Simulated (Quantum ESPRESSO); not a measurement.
# Bands by layer and vacuum level of the (311) face of fcc Al (9-atom slab), part 8 of 9

Wanted: the bands by layer, the work function or ionisation potential, and valence spectra of the (311) face of fcc Al (9-atom slab).

Quantum ESPRESSO 7.5; DFT, PBEsol, plane waves, ultrasoft GBRV pseudopotentials, scalar-relativistic.

So far. Step 6 (Projected DOS and spectra): At the Fermi level the DOS is 3.86 states/eV a cell, and on the broadened curves Al 3p holds 70 % of the total there. Step 9 (Maps in the surface zone): In the map at +0.00 eV the intensity peaks 1.65 Å⁻¹ from the map's centre (the map runs past the first zone), and 33 % of the points pass 30 % of that peak; the grid step of 0.23 Å⁻¹ is coarse against sharp contours.

### Step 10. Other settings: self-consistent run: ecutrho = 480.0

This step: DFT, PBEsol, plane waves, ultrasoft GBRV pseudopotentials, scalar-relativistic; changed: ecutrho = 480.0 (Quantum ESPRESSO 7.5).

Some settings are changed to see whether the read-outs move.

Contents of scf.in:

```
&control
  calculation = 'scf'
  prefix = 'pes'
  outdir = './tmp'
  pseudo_dir = './pp'
  tprnfor = .true.
/
&system
  ibrav = 0
  nat = 9
  ntyp = 1
  ecutwfc = 40.0
  ecutrho = 480.0
  occupations = 'smearing'
  nbnd = 23
  smearing = 'fd'
  degauss = 0.00367
/
&electrons
  conv_thr = 9e-09
  mixing_beta = 0.3
  electron_maxstep = 120
  mixing_mode = 'local-TF'
/
ATOMIC_SPECIES
Al 26.9815 al_pbesol_v1.uspp.F.UPF
CELL_PARAMETERS angstrom
 2.863506460 0.000000000 0.000000000
 -4.295259700 4.748587130 0.000000000
 0.000000000 0.000000000 25.768024610
ATOMIC_POSITIONS crystal
Al 0.637243520 0.758162350 0.687110760
Al 0.454201050 0.302800700 0.644564870
Al 0.272228070 0.848152050 0.593479260
Al 0.090909090 0.393939390 0.547384430
Al 0.909090910 0.939393940 0.500000000
Al 0.727272730 0.484848480 0.452615570
Al 0.545948820 0.030632550 0.406520710
Al 0.363981570 0.575987710 0.355435160
Al 0.180941950 0.120627960 0.312889340
K_POINTS automatic
18 18 1 0 0 0
```

Command:

```
OMP_NUM_THREADS=1 mpirun -n 8 pw.x -nk 8 -in scf.in > scf.out
```

The program printed:

```text
[banner, memory and clock lines left out]
Program PWSCF v.7.5 starts

          URL

     Message from routine setup:
     using ibrav=0 with symmetry is DISCOURAGED, use correct ibrav instead

     G-vector sticks info

     bravais-lattice index     =            0
     lattice parameter (alat)  =       5.4112  a.u.
     unit-cell volume          =    2364.5054 (a.u.)^3
     number of atoms/cell      =            9
     number of atomic types    =            1
     number of electrons       =        27.00
     number of Kohn-Sham states=           23
     kinetic-energy cutoff     =      40.0000  Ry
     charge density cutoff     =     480.0000  Ry
     scf convergence threshold =      9.0E-09
     mixing beta               =       0.3000
     number of iterations used =            8  local-TF  mixing
     Exchange-correlation= SLA  PW   PSX  PSC
                           (   1   4  10   8   0   0   0)

     celldm(1)=   5.411243  celldm(2)=   0.000000  celldm(3)=   0.000000
     celldm(4)=   0.000000  celldm(5)=   0.000000  celldm(6)=   0.000000

     crystal axes: (cart. coord. in units of alat)
               a(1) = (   1.000000   0.000000   0.000000 )
               a(2) = (  -1.500000   1.658312   0.000000 )
               a(3) = (   0.000000   0.000000   8.998766 )

     reciprocal axes: (cart. coord. in units 2 pi/alat)
               b(1) = (  1.000000  0.904534 -0.000000 )
               b(2) = (  0.000000  0.603023  0.000000 )
               b(3) = (  0.000000 -0.000000  0.111126 )

     PseudoPot. # 1 for Al read from file:
     ./pp/al_pbesol_v1.uspp.F.UPF
     Pseudo is Ultrasoft + core correction, Zval =  3.0
     Generated by new atomic code, or converted to UPF format
     Using radial grid of  893 points,  3 beta functions with:
                l(1) =   0
                l(2) =   1
                l(3) =   2
     Q(r) pseudized with  8 coefficients,  rinner =    0.900   0.900   0.900
                                                       0.900   0.900

     atomic species   valence    mass     pseudopotential
     Al                3.00    26.98150     Al( 1.00)

      2 Sym. Ops. (no inversion) found

   Cartesian axes

     site n.     atom                  positions (alat units)
         1        Al     tau(   1) = (  -0.5000000   1.2572697   6.1831490  )
         2        Al     tau(   2) = (  -0.0000000   0.5021380   5.8002884  )
         3        Al     tau(   3) = (  -1.0000000   1.4065007   5.3405810  )
         4        Al     tau(   4) = (  -0.5000000   0.6532744   4.9257844  )
         5        Al     tau(   5) = (  -0.5000000   1.5578082   4.4993830  )
         6        Al     tau(   6) = (   0.0000000   0.8040301   4.0729816  )
         7        Al     tau(   7) = (   0.5000000   0.0507983   3.6581847  )
         8        Al     tau(   8) = (  -0.5000000   0.9551673   3.1984778  )
         9        Al     tau(   9) = (   0.0000000   0.2000388   2.8156180  )

     number of k points=    91  Fermi-Dirac smearing, width (Ry)=  0.0037
                       cart. coord. in units 2pi/alat
        k(    1) = (   0.0000000   0.0000000   0.0000000), wk =   0.0061728
        k(    2) = (   0.0000000   0.0335013   0.0000000), wk =   0.0123457
        k(    3) = (   0.0000000   0.0670025   0.0000000), wk =   0.0123457
        k(    4) = (   0.0000000   0.1005038   0.0000000), wk =   0.0123457
        k(    5) = (   0.0000000   0.1340051   0.0000000), wk =   0.0123457
        k(    6) = (   0.0000000   0.1675063   0.0000000), wk =   0.0123457
        k(    7) = (   0.0000000   0.2010076   0.0000000), wk =   0.0123457
        k(    8) = (   0.0000000   0.2345089   0.0000000), wk =   0.0123457
        k(    9) = (   0.0000000   0.2680101   0.0000000), wk =   0.0123457
        k(   10) = (   0.0000000  -0.3015114   0.0000000), wk =   0.0061728
        k(   11) = (   0.0555556   0.0502519   0.0000000), wk =   0.0246914
        k(   12) = (   0.0555556   0.0837532   0.0000000), wk =   0.0246914
        k(   13) = (   0.0555556   0.1172544   0.0000000), wk =   0.0246914
        k(   14) = (   0.0555556   0.1507557   0.0000000), wk =   0.0246914
        k(   15) = (   0.0555556   0.1842570   0.0000000), wk =   0.0246914
        k(   16) = (   0.0555556   0.2177582   0.0000000), wk =   0.0246914
[...]
k(   84) = (   0.4444444   0.2345089   0.0000000), wk =   0.0246914
        k(   85) = (   0.4444444   0.2680101   0.0000000), wk =   0.0246914
        k(   86) = (   0.4444444   0.3015114   0.0000000), wk =   0.0123457
        k(   87) = (  -0.5000000  -0.4522671   0.0000000), wk =   0.0123457
        k(   88) = (  -0.5000000  -0.4187659   0.0000000), wk =   0.0246914
        k(   89) = (  -0.5000000  -0.3852646   0.0000000), wk =   0.0246914
        k(   90) = (  -0.5000000  -0.3517633   0.0000000), wk =   0.0246914
        k(   91) = (  -0.5000000  -0.3182621   0.0000000), wk =   0.0246914

     Dense  grid:   419743 G-vectors     FFT dimensions: (  40,  90, 360)

     Smooth grid:    80763 G-vectors     FFT dimensions: (  24,  50, 200)

     Initial potential from superposition of free atoms

     starting charge      26.9788, renormalised to      27.0000

     negative rho (up, down):  2.923E-04 0.000E+00
     Starting wfcs are   36 randomized atomic wfcs

     per-process dynamical memory:   257.8 Mb

     Self-consistent Calculation

     iteration #  1     ecut=    40.00 Ry     beta= 0.30
     Davidson diagonalization with overlap
     ethr =  1.00E-02,  avg # of iterations =  3.2

     negative rho (up, down):  8.156E-06 0.000E+00

     total energy              =     -59.88249680 Ry
     estimated scf accuracy    <       0.77923470 Ry

     iteration #  2     ecut=    40.00 Ry     beta= 0.30
     Davidson diagonalization with overlap
     ethr =  2.89E-03,  avg # of iterations =  1.0

     negative rho (up, down):  3.673E-05 0.000E+00

     total energy              =     -59.80748934 Ry
     estimated scf accuracy    <       0.49240829 Ry

     iteration #  3     ecut=    40.00 Ry     beta= 0.30
     Davidson diagonalization with overlap
     ethr =  1.82E-03,  avg # of iterations =  1.3

     negative rho (up, down):  6.702E-07 0.000E+00

     total energy              =     -59.83964542 Ry
     estimated scf accuracy    <       0.01755897 Ry

     iteration #  4     ecut=    40.00 Ry     beta= 0.30
     Davidson diagonalization with overlap
     ethr =  6.50E-05,  avg # of iterations =  8.1

     negative rho (up, down):  1.083E-03 0.000E+00

     total energy              =     -59.83770353 Ry
     estimated scf accuracy    <       0.01492308 Ry

[...]
-2.3592  -2.0022  -1.7646  -0.7137  -0.3656   0.0013   0.9436   1.5941
     2.4842   3.3366   4.0144   4.3522   5.1048   5.2464   5.4212

          k = 0.0000 0.0670 0.0000 ( 10164 PWs)   bands (ev):

    -9.8652  -9.0229  -7.7782  -6.0932  -4.8391  -4.2300  -3.8152  -2.8352
    -2.1014  -1.8470  -1.2921  -0.9309  -0.0096   0.0317   1.1562   1.5724
     2.6183   3.3745   3.9934   4.4035   5.1999   5.3042   5.7522

          k = 0.0000 0.1005 0.0000 ( 10142 PWs)   bands (ev):

    -9.7643  -8.9232  -7.6813  -6.0099  -5.4390  -4.6658  -3.9007  -3.3808
    -1.9043  -1.5823  -1.2302  -0.4091  -0.0722   0.5168   1.0141   2.0885
     2.8529   2.9672   4.4800   4.5860   5.0117   5.4065   5.6569

          k = 0.0000 0.1340 0.0000 ( 10160 PWs)   bands (ev):

    -9.6232  -8.7840  -7.5469  -6.0586  -5.8385  -5.2005  -3.9368  -3.8035
    -2.1425  -1.7400  -0.4565  -0.2769   0.3131   0.5138   1.6644   2.2317
     2.6554   3.4312   4.5108   4.6708   5.2765   5.5342   5.8157

          k = 0.0000 0.1675 0.0000 ( 10140 PWs)   bands (ev):

    -9.4421  -8.6057  -7.3767  -6.5620  -5.7244  -5.7131  -4.4055  -3.7374
    -2.5544  -1.6628  -0.6500   0.3531   0.4328   1.2378   2.0237   2.4575
     2.6675   4.0955   4.2502   4.8149   5.6170   5.7153   6.1542

          k = 0.0000 0.2010 0.0000 ( 10132 PWs)   bands (ev):

    -9.2212  -8.3895  -7.1781  -7.0517  -6.1855  -5.5999  -4.8032  -3.7354
    -2.8242  -1.6443  -0.9137   0.2924   1.3027   1.7884   2.1366   2.6731
     3.2995   3.9878   4.7885   5.0995   5.5542   5.9765   6.1139

          k = 0.0000 0.2345 0.0000 ( 10114 PWs)   bands (ev):

    -8.9609  -8.1401  -7.5005  -6.9997  -6.5631  -5.6469  -4.9574  -3.9167
    -2.8375  -1.8115  -0.9619   0.1667   1.7414   2.2321   2.5179   3.0633
     3.9117   4.1740   4.9015   5.4924   5.7772   6.1129   6.2455

          k = 0.0000 0.2680 0.0000 ( 10122 PWs)   bands (ev):

[...]
4.0250   4.6102   5.0965   5.1329   5.6762   5.8754   6.2993

          k = 0.0000-0.3015 0.0000 ( 10104 PWs)   bands (ev):

[...]
4.1286   4.4885   4.8871   4.9276   5.7968   5.8455   6.1063

          k = 0.0556 0.0503 0.0000 ( 10164 PWs)   bands (ev):

[...]
2.5927   3.5321   3.8896   4.4225   5.2505   5.3156   5.6609

          k = 0.0556 0.0838 0.0000 ( 10160 PWs)   bands (ev):

[...]
2.7613   3.2041   4.3055   4.4976   5.1813   5.4022   5.7137

          k = 0.0556 0.1173 0.0000 ( 10170 PWs)   bands (ev):

[...]
2.8004   3.1615   4.5864   4.7615   5.0364   5.5150   5.7297

          k = 0.0556 0.1508 0.0000 ( 10151 PWs)   bands (ev):

[...]
2.6945   3.7858   4.4159   4.7774   5.4990   5.6352   5.8631

          k = 0.0556 0.1843 0.0000 ( 10146 PWs)   bands (ev):

[...]
2.9236   4.1143   4.4941   4.9564   5.6541   5.7332   5.9542

          k = 0.0556 0.2178 0.0000 ( 10128 PWs)   bands (ev):

[...]
3.7285   4.0082   4.9145   5.2089   5.5480   5.8512   6.1746

          k = 0.0556 0.2513 0.0000 ( 10103 PWs)   bands (ev):

[...]
k = 0.0556-0.0168 0.0000 ( 10162 PWs)   bands (ev):

[...]
k = 0.1111-0.0670 0.0000 ( 10168 PWs)   bands (ev):

[...]
k = 0.1111-0.0335 0.0000 ( 10138 PWs)   bands (ev):

[...]
k = 0.1667-0.1173 0.0000 ( 10146 PWs)   bands (ev):

[...]
k = 0.1667-0.0838 0.0000 ( 10132 PWs)   bands (ev):

[...]
k = 0.1667-0.0503 0.0000 ( 10140 PWs)   bands (ev):

[...]
k = 0.1667-0.0168 0.0000 ( 10151 PWs)   bands (ev):

[...]
k = 0.2222-0.1005 0.0000 ( 10122 PWs)   bands (ev):

[...]
k = 0.2222-0.0670 0.0000 ( 10121 PWs)   bands (ev):

[...]
k = 0.2222-0.0335 0.0000 ( 10136 PWs)   bands (ev):

[...]
k = 0.2778-0.0503 0.0000 ( 10113 PWs)   bands (ev):

[...]
k = 0.2778-0.0168 0.0000 ( 10125 PWs)   bands (ev):

[...]
k = 0.4444 0.4690 0.0000 ( 10024 PWs)   bands (ev):

[...]
k = 0.4444 0.5025 0.0000 ( 10046 PWs)   bands (ev):

[...]
k = 0.4444 0.5360 0.0000 ( 10037 PWs)   bands (ev):

[...]
k = 0.4444 0.5695 0.0000 ( 10054 PWs)   bands (ev):

[...]
k = 0.4444 0.6030 0.0000 ( 10061 PWs)   bands (ev):

[...]
k = 0.4444 0.2345 0.0000 ( 10036 PWs)   bands (ev):

[...]
1.8213   2.3499   2.4660   3.2166   3.2701   3.7502   4.0868

          k = 0.4444 0.2680 0.0000 ( 10020 PWs)   bands (ev):

[...]
2.1021   2.3718   2.6367   2.8913   3.0830   3.5942   3.8263

          k = 0.4444 0.3015 0.0000 (  9996 PWs)   bands (ev):

[...]
2.0736   2.4302   2.5109   2.7515   3.0644   3.5221   3.9702

          k =-0.5000-0.4523 0.0000 ( 10042 PWs)   bands (ev):

[...]
1.9505   1.9858   2.3991   2.6551   3.7601   3.8442   4.2734

          k =-0.5000-0.4188 0.0000 ( 10040 PWs)   bands (ev):

    -5.2618  -4.9119  -4.4468  -4.0918  -3.2393  -2.9139  -2.5179  -1.8369
    -1.6513  -1.4028  -1.3021  -0.5784  -0.0908   0.4151   0.6146   0.7584
     1.6270   2.3120   2.4559   2.6534   3.4871   3.5849   4.0489

          k =-0.5000-0.3853 0.0000 ( 10041 PWs)   bands (ev):

    -5.3787  -4.6805  -4.5587  -3.8705  -3.3500  -2.9465  -2.7278  -2.1191
    -1.7187  -1.3544  -0.9758  -0.4861   0.0306   0.4186   0.6073   1.1913
     1.4844   2.2963   2.5792   2.7832   2.9149   3.2594   3.7215

          k =-0.5000-0.3518 0.0000 ( 10050 PWs)   bands (ev):

    -5.4568  -4.6358  -4.4110  -3.6323  -3.4324  -3.3235  -2.6917  -2.2864
    -1.7885  -1.4928  -0.6915  -0.3418   0.1784   0.5352   0.7204   1.3975
     1.7728   2.0492   2.3648   2.4391   2.7798   3.1657   3.7286

          k =-0.5000-0.3183 0.0000 ( 10035 PWs)   bands (ev):

    -5.4959  -4.6739  -4.1105  -3.7672  -3.4538  -3.2864  -2.9678  -2.0999
    -1.8794  -1.6948  -0.4723  -0.2978   0.1985   0.6697   1.1861   1.3921
     1.5943   2.0379   2.2134   2.2722   2.6354   3.0559   3.6467

     the Fermi energy is     0.8438 ev

!    total energy              =     -59.83720677 Ry
     estimated scf accuracy    <          5.8E-10 Ry
     smearing contrib. (-TS)   =      -0.00235048 Ry
     internal energy E=F+TS    =     -59.83485629 Ry

     The total energy is F=E-TS. E is the sum of the following terms:
     one-electron contribution =    -472.39287291 Ry
     hartree contribution      =     242.80266887 Ry
     xc contribution           =     -37.85676607 Ry
     ewald contribution        =     207.61211382 Ry

     convergence has been achieved in  18 iterations

     negative rho (up, down):  1.304E-04 0.000E+00

     Forces acting on atoms (cartesian axes, Ry/au):

     atom    1 type  1   force =     0.00000000   -0.00006365   -0.00157249
     atom    2 type  1   force =     0.00000000    0.00055901   -0.00071139
     atom    3 type  1   force =     0.00000000   -0.00007054   -0.00117454
     atom    4 type  1   force =     0.00000000   -0.00075711    0.00249317
     atom    5 type  1   force =     0.00000000   -0.00000001    0.00000018
     atom    6 type  1   force =     0.00000000    0.00075573   -0.00249340
     atom    7 type  1   force =     0.00000000    0.00007325    0.00117444
     atom    8 type  1   force =     0.00000000   -0.00055953    0.00071154
     atom    9 type  1   force =     0.00000000    0.00006285    0.00157247

     Total force =     0.004789     Total SCF correction =     0.000029

     XML data file, charge density, pseudopotentials, collected wavefunctions

                                        0.00s GPU  (    1176 calls)
```

It took 2 min on 8 MPI ranks of Arm Neoverse V2, shared host; 16 min of CPU time.

This step gave:

```
free energy  : -814.1267 eV
Fermi energy : 0.8438 eV
```

Against step 4 (now other density grid), the free energy moves by -0.1 meV an atom. The total energy is settled to 1 meV an atom between these two settings.

### Step 11. Other settings: planar potential: ecutrho = 480.0

pp.x writes the bare plus Hartree potential and average.x takes its planar mean, whose flat part in the vacuum is the vacuum level.

Contents of pp.in:

```
&inputpp
  prefix = 'pes'
  outdir = './tmp'
  filplot = 'v.dat'
  plot_num = 11
/
```

Contents of average.in:

```
1
v.dat
1.0
400
3
3.779
```

Command:

```
OMP_NUM_THREADS=1 pp.x -in pp.in > pp.out
OMP_NUM_THREADS=1 average.x < average.in > average.out
```

The program printed:

```text
[banner, memory and clock lines left out]
Program POST-PROC v.7.5 starts

          URL

     ./tmp/pes.save/

     IMPORTANT: XC functional enforced from input :
     Exchange-correlation= PBESOL
                           (   1   4  10   8   0   0   0)
     Any further DFT definition will be discarded
     Please, verify this is what you really want

     G-vector sticks info

     negative rho (up, down):  1.304E-04 0.000E+00

     Calling punch_plot, plot_num =  11
     Writing data to file  v.dat
     Message from routine chdens:
     namelist plot not found or invalid, exiting
```

The job ended after 3.1 s (1 MPI rank).

The planar mean, electrostatic potential oscillates, so the rows of the table below give means over windows of 1.22 Å about each position, cut where the curve ends. Its maxima inside the range that stand out by 2 % of the span (Å: eV): 9.8: -5.02, 11.1: -6.20, 12.3: -5.91, 13.5: -5.91, 14.7: -6.20, 16.0: -5.02. Its minima: 9.1: -7.43, 10.5: -7.12, 11.7: -7.30, 12.9: -7.22, 14.1: -7.30, 15.3: -7.12, 16.7: -7.43.

From the Fermi level. The planar mean, electrostatic potential by z; means over each step:

z (Å), planar mean, electrostatic potential (eV) and a bar from the least value:
```
     0.61       4.36 ##############################
     1.83       4.36 ##############################
     3.05       4.36 ##############################
     4.27       4.36 ##############################
     5.49       4.29 ##############################
     6.71       2.94 ##########################
     7.93      -4.95 #####
     9.15      -6.71 
    10.37      -6.27 #
    11.59      -6.67 
    12.81      -6.55 
    14.03      -6.64 
    15.25      -6.41 #
    16.47      -6.48 #
    17.69      -5.73 ###
    18.91       2.37 #########################
    20.13       4.26 ##############################
    21.35       4.36 ##############################
    22.57       4.36 ##############################
    23.79       4.36 ##############################
    25.01       4.36 ##############################
```

(Part 8 of 9 ends here.)

[Logs are printed without paths, hosts, clocks, repeated set-up lines and the standing remarks that a program may print on its own settings, such as how far it seeks lower states.]

[Hosts, paths, dates, database ids (printed as entryN), source tags and the programs' standing remarks are cut or masked in the printed files.]

[Maps of the electrostatic potential energy from the unnamed code leave out the sawtooth potential of an applied field or a dipole correction, so their vacuum need not be flat; work functions include it.]
